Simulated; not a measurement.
# Functionals, potentials and the resistivity of Sc (P6_3/mmc), part 2 of 3

Each step names its level of theory.

So far, coupling constant λ: step 4 (coupling and resistivity: LDA at its own relaxed cell) 0.551; step 6 (electron–phonon run: PBEsol at its own relaxed cell) 0.439. Also log mean phonon energy ħω_log (meV): step 4 17.7; step 6 20.7.

### Step 7. Coupling and resistivity: the database cell, unrelaxed

The base functional is run at the starting cell, unrelaxed, so that the lattice constant is the database's and not the functional's.

This step: DFT PBE, scalar-relativistic, plane waves, PAW.

File input.yaml:

```yaml
crystal:
  lattice:
    - [3.309, 0.0, 0.0]
    - [-1.6545, 2.8656780611, 0.0]
    - [0.0, 0.0, 5.2733]
  atoms:
    - { symbol: Sc, position: [0.3333333333, 0.6666666667, 0.25] }
    - { symbol: Sc, position: [0.6666666667, 0.3333333333, 0.75] }
kpoints:
  mp_grid: { grid: [9, 9, 4] }
hamiltonian:
  xc: pbe
scf:
  occupations: { method: methfessel_paxton, width: 0.2 }
output:
  eigenvalues: true
phonons:
  method: dfpt
  qmesh: [3, 3, 1]
  temperatures: { t_max: 1000, t_step: 50 }
  qpath:
    path:
      - [[0.0, 0.0, 0.0], [0.5, 0.0, 0.0], [0.33333333, 0.33333333, 0.0], [0.0, 0.0, 0.0], [0.0, 0.0, 0.5], [0.5, 0.0, 0.5], [0.33333333, 0.33333333, 0.5], [0.0, 0.0, 0.5]]
      - [[0.5, 0.0, 0.5], [0.5, 0.0, 0.0]]
      - [[0.33333333, 0.33333333, 0.5], [0.33333333, 0.33333333, 0.0]]
    npoints: 10
  electrical_resistivity:
    mesh: [12, 12, 8]
    temperatures: [20.0, 50.0, 80.0, 100.0, 150.0, 200.0, 273.0, 300.0, 400.0, 500.0, 600.0, 800.0]
  superconductivity: { mesh: [12, 12, 8], eliashberg_equations: false }
```

Launch:

```bash
$ dft run input.yaml --threads 4 --pin off --max-ram 10240MiB --backend cpu --events-out ev --progress --plain --runs-dir out
```

Run time: 43 s. Hardware: 4 threads of Arm Neoverse V2, shared host; peak memory 0.75 GiB.

This step gave:

| Quantity | Value |
| --- | --- |
| volume per atom | 25.00 Å³ |
| zero point energy | 0.06106 eV/cell |
| highest frequency, solved or plainly interpolated | 220 cm⁻¹ |
| Debye temperature (second moment) | 312 K |
| resistivity at 300 K | 58.49 μΩ cm, mean of the axes |
| coupling constant λ | 0.4833 |
| density of states at the Fermi level | 2.136 states/eV a spin and cell |
| log mean phonon energy ħω_log | 18.83 meV |
| transport coupling constant λ_tr | 0.5172, 0.5172, 0.588 (xx, yy, zz) |
| Drude plasma energy | 2.837, 2.837, 4.729 eV (xx, yy, zz) |
| resistivity times mean free path | 14.91, 14.91, 5.331 × 10⁻¹⁶ Ω m² (xx, yy, zz) |
| second-moment phonon energy ħω₂ | 20.01 meV |
| coupling λ by branch | 0.103, 0.0921, 0.0713, 0.0889, 0.0659, 0.0616 (branches by rank of frequency) |

Resistivity, by row:

| T (K) | ρ_xx (μΩ cm) | ρ_yy | ρ_zz | ρ by Ziman's lowest order, mean | ρ by relaxation times, mean | within 2 % of the coarser mesh |
| --- | --- | --- | --- | --- | --- | --- |
| 20 | 0.0216 | 0.0216 | 0.008529 | 0.0316 | 0.03438 | no |
| 50 | 1.934 | 1.934 | 0.727 | 2.346 | 1.741 | no |
| 80 | 8.797 | 8.797 | 3.444 | 8.602 | 7.102 | no |
| 100 | 14.86 | 14.86 | 5.888 | 13.5 | 11.61 | no |
| 150 | 30.41 | 30.41 | 12.17 | 25.9 | 23.07 | no |
| 200 | 45.12 | 45.12 | 18.18 | 37.94 | 34.01 | no |
| 273 | 65.49 | 65.49 | 26.69 | 55.05 | 49.29 | no |
| 300 | 72.82 | 72.82 | 29.82 | 61.29 | 54.81 | no |
| 400 | 99.37 | 99.37 | 41.45 | 84.17 | 74.91 | no |
| 500 | 125.2 | 125.2 | 53.25 | 106.8 | 94.52 | no |
| 600 | 150.3 | 150.3 | 65.27 | 129.2 | 113.7 | no |
| 800 | 198.6 | 198.6 | 89.95 | 173.5 | 150.6 | no |

By its own test the run is not converged in the mesh. λ = 0.483 and 58.5 μΩ cm at 300 K. This session holds no earlier run at the same level of theory and cell to set it against. The run's own test puts 47 % between its two finest meshes on the component of the resistivity at 300 K that moves most, so it is not converged. By the run's own test λ moves by 14 % between its two finest scattering meshes.

### Step 8. Tight relaxation (PBE, PseudoDojo norm-conserving pseudopotentials)

Total energies from different potential files don't compare. The cutoff isn't typed and follows the default for these files.

This step: DFT PBE, scalar-relativistic, plane waves, PseudoDojo norm-conserving pseudopotentials.

File input.yaml:

```yaml
crystal:
  lattice:
    - [3.3196259682, 0.0, 0.0]
    - [-1.6598129841, 2.8748804195, 0.0]
    - [0.0, 0.0, 5.1634992892]
  atoms:
    - { symbol: Sc, position: [0.3333333333, 0.6666666667, 0.25] }
    - { symbol: Sc, position: [0.6666666667, 0.3333333333, 0.75] }
kpoints:
  mp_grid: { grid: [12, 12, 6] }
hamiltonian:
  xc: pbe
  pseudopotentials: { kind: nc, accuracy: standard }
scf:
  occupations: { method: methfessel_paxton, width: 0.2 }
output:
  forces: true
  stress: true
  eigenvalues: true
relax:
  adjacent_minimum: "off"
  f_tol: 0.001
  max_steps: 60
  cell: { stress_tol: 0.01 }
```

Run time: 5.7 s. Hardware: 4 threads; peak memory 0.51 GiB; 22 s of CPU time.

Little changed from the start: no atom moved by 0.005 Å and no cell edge by 0.1 %.

This step gave:

| Property | Result |
| --- | --- |
| pressure | 0.001545 GPa |
| volume per atom | 24.63 Å³ |

The largest force is now zero by symmetry and the largest stress component 0.0034 GPa, small enough for phonons.

### Step 9. Electron–phonon run: PseudoDojo files

Another set of potentials is tried, at its own relaxed cell, which can differ from that of the runs before.

File input.yaml:

```yaml
crystal:
  lattice:
    - [3.3197886554, 0.0, 0.0]
    - [-1.6598943277, 2.8750213108, 0.0]
    - [0.0, 0.0, 5.1617325148]
  atoms:
    - { symbol: Sc, position: [0.3333333333, 0.6666666667, 0.25] }
    - { symbol: Sc, position: [0.6666666667, 0.3333333333, 0.75] }
kpoints:
  mp_grid: { grid: [9, 9, 4] }
hamiltonian:
  xc: pbe
  pseudopotentials: { kind: nc, accuracy: standard }
scf:
  occupations: { method: methfessel_paxton, width: 0.2 }
output:
  eigenvalues: true
phonons:
  method: dfpt
  qmesh: [3, 3, 1]
  temperatures: { t_max: 1000, t_step: 50 }
  qpath:
    path:
      - [[0.0, 0.0, 0.0], [0.5, 0.0, 0.0], [0.33333333, 0.33333333, 0.0], [0.0, 0.0, 0.0], [0.0, 0.0, 0.5], [0.5, 0.0, 0.5], [0.33333333, 0.33333333, 0.5], [0.0, 0.0, 0.5]]
      - [[0.5, 0.0, 0.5], [0.5, 0.0, 0.0]]
      - [[0.33333333, 0.33333333, 0.5], [0.33333333, 0.33333333, 0.0]]
    npoints: 10
  electrical_resistivity:
    mesh: [12, 12, 8]
    temperatures: [20.0, 50.0, 80.0, 100.0, 150.0, 200.0, 273.0, 300.0, 400.0, 500.0, 600.0, 800.0]
  superconductivity: { mesh: [12, 12, 8], eliashberg_equations: false }
```

Wall time 2.2 min (4 threads); peak memory 1.5 GiB.

Numbers from this step:

```
zero point energy                                 : 0.06300 eV/cell
highest frequency, solved or plainly interpolated : 231.2 cm⁻¹
Debye temperature (second moment)                 : 322 K
resistivity at 300 K                              : 48.56 μΩ cm, mean of the axes
coupling constant λ                               : 0.4404
density of states at the Fermi level              : 1.986 states/eV a spin and cell
log mean phonon energy ħω_log                     : 19.96 meV
transport coupling constant λ_tr                  : 0.4756, 0.4756, 0.5227 (xx, yy, zz)
Drude plasma energy                               : 2.96, 2.96, 4.845 eV (xx, yy, zz)
resistivity times mean free path                  : 14.81, 14.81, 5.312 × 10⁻¹⁶ Ω m² (xx, yy, zz)
second-moment phonon energy ħω₂                   : 21.11 meV
coupling λ by branch                              : 0.0739, 0.0893, 0.0669, 0.0798, 0.0654, 0.065 (branches by rank of frequency)
```

Some points of the scattering mesh along the symmetry lines, up to three branches each (those of largest λ), at most 39 rows; the frequencies are those of the scattering step, which can differ from the solved and plainly interpolated ones; single rows converge slowly. Mode couplings:

| q1 | q2 | q3 | branch | ħω (meV) | λ_q | half width (meV) |
| --- | --- | --- | --- | --- | --- | --- |
| 0.3333 | 0 | 0 | 1 | 13.36 | 0.0734 | 0.0817 |
| 0.3333 | 0 | 0 | 2 | 13.98 | 0.121 | 0.147 |
| 0.3333 | 0 | 0 | 5 | 25.09 | 0.115 | 0.451 |
| 0.3333 | 0.3333 | 0 | 1 | 21.86 | 0.129 | 0.384 |
| 0.3333 | 0.3333 | 0 | 2 | 21.86 | 0.129 | 0.384 |
| 0.3333 | 0.3333 | 0 | 6 | 26.34 | 0.0901 | 0.39 |
| 0 | 0 | 0.125 | 1 | 3.47 | 0.0908 | 0.00682 |
| 0 | 0 | 0.125 | 2 | 3.47 | 0.0908 | 0.00682 |
| 0 | 0 | 0.125 | 3 | 5.59 | 0.219 | 0.0427 |
| 0.0833 | 0 | 0.5 | 3 | 14.02 | 0.0265 | 0.0324 |
| 0.0833 | 0 | 0.5 | 5 | 20.45 | 0.115 | 0.3 |
| 0.0833 | 0 | 0.5 | 6 | 20.45 | 0.115 | 0.3 |
| 0.4167 | 0 | 0.5 | 3 | 22.24 | 0.131 | 0.403 |
| 0.4167 | 0 | 0.5 | 4 | 22.24 | 0.131 | 0.403 |
| 0.4167 | 0 | 0.5 | 5 | 25.45 | 0.0606 | 0.245 |
| 0.25 | 0.25 | 0.5 | 1 | 21.08 | 0.0672 | 0.186 |
| 0.25 | 0.25 | 0.5 | 3 | 22.21 | 0.123 | 0.379 |
| 0.25 | 0.25 | 0.5 | 4 | 22.21 | 0.123 | 0.379 |
| 0.5 | 0 | 0.375 | 2 | 20.46 | 0.11 | 0.287 |
| 0.5 | 0 | 0.375 | 4 | 24.07 | 0.171 | 0.619 |
| 0.5 | 0 | 0.375 | 5 | 25.65 | 0.0695 | 0.285 |
| 0.3333 | 0.3333 | 0.5 | 1 | 21.86 | 0.0761 | 0.227 |
| 0.3333 | 0.3333 | 0.5 | 3 | 22.3 | 0.141 | 0.438 |
| 0.3333 | 0.3333 | 0.5 | 4 | 22.3 | 0.141 | 0.438 |
| 0.3333 | 0.3333 | 0 | 1 | 21.86 | 0.129 | 0.384 |
| 0.3333 | 0.3333 | 0 | 2 | 21.86 | 0.129 | 0.384 |
| 0.3333 | 0.3333 | 0 | 6 | 26.34 | 0.0901 | 0.39 |

By its own test the run is not converged in the mesh. λ = 0.440 and 48.6 μΩ cm at 300 K. This session holds no earlier run at the same level of theory and cell to set it against. The run's own test puts 50 % between its two finest meshes on the component of the resistivity at 300 K that moves most, so it is not converged. By the run's own test λ moves by 16 % between its two finest scattering meshes.

### Step 10. Electron–phonon run: finite displacements

Finite displacements in a supercell are the other road to force constants and couplings; here with the base functional.

This step: DFT PBE, scalar-relativistic, plane waves, PAW.

input.yaml, as its differences from that of step 9:

```diff
@@ -2,5 +2,5 @@
   lattice:
-    - [3.3197886554, 0.0, 0.0]
-    - [-1.6598943277, 2.8750213108, 0.0]
-    - [0.0, 0.0, 5.1617325148]
+    - [3.3192864462, 0.0, 0.0]
+    - [-1.6596432231, 2.8745863848, 0.0]
+    - [0.0, 0.0, 5.1607353771]
   atoms:
@@ -12,3 +12,2 @@
   xc: pbe
-  pseudopotentials: { kind: nc, accuracy: standard }
 scf:
@@ -18,4 +17,4 @@
 phonons:
-  method: dfpt
-  qmesh: [3, 3, 1]
+  method: fd
+  supercell: [3, 3, 1]
   temperatures: { t_max: 1000, t_step: 50 }
```

Elapsed: 53 s, on 4 threads; peak memory 2 GiB; 3.3 min of CPU time.

This step gave:

```
volume per atom                                   : 24.62 Å³
zero point energy                                 : 0.06299 eV/cell
highest frequency, solved or plainly interpolated : 231 cm⁻¹
resistivity at 300 K                              : 48.41 μΩ cm, mean of the axes
coupling constant λ                               : 0.4395
density of states at the Fermi level              : 1.984 states/eV a spin and cell
transport coupling constant λ_tr                  : 0.4748, 0.4748, 0.5214 (xx, yy, zz)
Drude plasma energy                               : 2.961, 2.961, 4.848 eV (xx, yy, zz)
coupling λ by branch                              : 0.0739, 0.0891, 0.0668, 0.0797, 0.0654, 0.0647 (branches by rank of frequency)
```

Resistivity, by row:

| T (K) | ρ_xx (μΩ cm) | ρ_yy | ρ_zz | ρ by Ziman's lowest order, mean | ρ by relaxation times, mean | within 2 % of the coarser mesh |
| --- | --- | --- | --- | --- | --- | --- |
| 20 | 0.0115 | 0.0115 | 0.005822 | 0.01837 | 0.02147 | no |
| 50 | 1.329 | 1.329 | 0.5398 | 1.699 | 1.234 | no |
| 80 | 6.638 | 6.638 | 2.686 | 6.73 | 5.448 | no |
| 100 | 11.58 | 11.58 | 4.695 | 10.79 | 9.145 | no |
| 150 | 24.54 | 24.54 | 9.978 | 21.16 | 18.71 | no |
| 200 | 36.88 | 36.88 | 15.05 | 31.28 | 27.88 | no |
| 273 | 54.01 | 54.01 | 22.23 | 45.71 | 40.73 | no |
| 300 | 60.19 | 60.19 | 24.87 | 51 | 45.39 | no |
| 400 | 82.64 | 82.64 | 34.71 | 70.46 | 62.41 | no |
| 500 | 104.5 | 104.5 | 44.75 | 89.77 | 79.12 | no |
| 600 | 125.9 | 125.9 | 55.03 | 109 | 95.52 | no |
| 800 | 167.3 | 167.3 | 76.28 | 146.9 | 127.4 | no |

By its own test the run is not converged in the mesh. λ = 0.440 and 48.4 μΩ cm at 300 K. This session holds no earlier run at the same level of theory and cell to set it against. The run's own test puts 50 % between its two finest meshes on the component of the resistivity at 300 K that moves most, so it is not converged. By the run's own test λ moves by 16 % between its two finest scattering meshes.

### Step 11. Tight relaxation (r2SCAN, PAW)

This step: DFT r2SCAN, scalar-relativistic, plane waves, PAW.

File input.yaml:

```yaml
crystal:
  lattice:
    - [3.3196259682, 0.0, 0.0]
    - [-1.6598129841, 2.8748804195, 0.0]
    - [0.0, 0.0, 5.1634992892]
  atoms:
    - { symbol: Sc, position: [0.3333333333, 0.6666666667, 0.25] }
    - { symbol: Sc, position: [0.6666666667, 0.3333333333, 0.75] }
kpoints:
  mp_grid: { grid: [12, 12, 6] }
hamiltonian:
  xc: r2scan
scf:
  occupations: { method: methfessel_paxton, width: 0.2 }
output:
  forces: true
  stress: true
  eigenvalues: true
relax:
  adjacent_minimum: "off"
  f_tol: 0.001
  max_steps: 60
  cell: { stress_tol: 0.01 }
```

It took 7.8 s on 4 threads; peak memory 0.5 GiB; 29 s of CPU time.

The steps of the relaxation:

| step | energy less that of the first step (eV) | largest force component (eV/Å) | pressure (GPa) | volume (Å³) |
| --- | --- | --- | --- | --- |
| 1 | 0.0000 | 0.0000 | 0.58 | 49.28 |
| 2 | -0.0005 | 0.0000 | -0.17 | 49.95 |
| 3 | -0.0006 | 0.0000 | 0.00 | 49.80 |
| 4 | -0.0006 | 0.0000 | 0.00 | 49.79 |
| 5 | -0.0009 | 0.0000 | 0.00 | 49.79 |

The log counts 1 steps on a newly chosen plane-wave basis, not all of them marked here; energy and pressure can jump at such steps.

| conventional cell, symmetrised | before | after | change |
| --- | --- | --- | --- |
| a (Å) | 3.320 | 3.330 | +0.3 % |
| b (Å) | 3.320 | 3.330 | +0.3 % |
| c (Å) | 5.163 | 5.186 | +0.4 % |
| volume (Å³/atom) | 24.64 | 24.90 | +1.0 % |

Final coordinates:

```
Sc
1.0
     3.32963    0.00000    0.00000
    -1.66482    2.88355    0.00000
     0.00000    0.00000    5.18620
Sc
2
Direct
  0.33333 0.66667 0.25000
  0.66667 0.33333 0.75000
```

Numbers from this step:

- pressure: 0.003068 GPa
- volume per atom: 24.90 Å³

The largest force is now zero by symmetry and the largest stress component 0.0039 GPa, small enough for phonons.

### Step 12. Electron–phonon run: r2SCAN at its own relaxed cell

File input.yaml:

```yaml
crystal:
  lattice:
    - [3.3296329531, 0.0, 0.0]
    - [-1.6648164766, 2.8835467227, 0.0]
    - [0.0, 0.0, 5.1861985557]
  atoms:
    - { symbol: Sc, position: [0.3333333333, 0.6666666667, 0.25] }
    - { symbol: Sc, position: [0.6666666667, 0.3333333333, 0.75] }
kpoints:
  mp_grid: { grid: [9, 9, 4] }
hamiltonian:
  xc: r2scan
scf:
  occupations: { method: methfessel_paxton, width: 0.2 }
output:
  eigenvalues: true
phonons:
  method: dfpt
  qmesh: [3, 3, 1]
  temperatures: { t_max: 1000, t_step: 50 }
  qpath:
    path:
      - [[0.0, 0.0, 0.0], [0.5, 0.0, 0.0], [0.33333333, 0.33333333, 0.0], [0.0, 0.0, 0.0], [0.0, 0.0, 0.5], [0.5, 0.0, 0.5], [0.33333333, 0.33333333, 0.5], [0.0, 0.0, 0.5]]
      - [[0.5, 0.0, 0.5], [0.5, 0.0, 0.0]]
      - [[0.33333333, 0.33333333, 0.5], [0.33333333, 0.33333333, 0.0]]
    npoints: 10
  electrical_resistivity:
    mesh: [12, 12, 8]
    temperatures: [20.0, 50.0, 80.0, 100.0, 150.0, 200.0, 273.0, 300.0, 400.0, 500.0, 600.0, 800.0]
  superconductivity: { mesh: [12, 12, 8], eliashberg_equations: false }
```

Wall time 2.5 min (4 threads); peak memory 1.5 GiB.

This step gave:

```yaml
zero_point_energy: 0.06414 eV/cell
highest_frequency_solved_or_plainly_interpolated: 238.8 cm⁻¹
debye_temperature_second_moment: 328 K
resistivity_at_300_k: 55.29 μΩ cm, mean of the axes
coupling_constant_lambda: 0.5189
density_of_states_at_the_fermi_level: 2.023 states/eV a spin and cell
log_mean_phonon_energy_omega_log: 19.59 meV
transport_coupling_constant_lambda_tr: 0.5671, 0.5671, 0.6224 (xx, yy, zz)
drude_plasma_energy: 3.018, 3.018, 4.895 eV (xx, yy, zz)
resistivity_times_mean_free_path: 15.29, 15.29, 5.131 × 10⁻¹⁶ Ω m² (xx, yy, zz)
second_moment_phonon_energy_omega: 21.02 meV
coupling_lambda_by_branch: 0.0957, 0.115, 0.0773, 0.0944, 0.0719, 0.0645 (branches by rank of frequency)
```

(Continued in part 3 of 3.)

[Logs are printed without paths, hosts, clocks, repeated set-up lines and the standing remarks that a program may print on its own settings, such as how far it seeks lower states.]

[Hosts, paths, dates, database ids (printed as entryN), source tags and the programs' standing remarks are cut or masked in the printed files.]
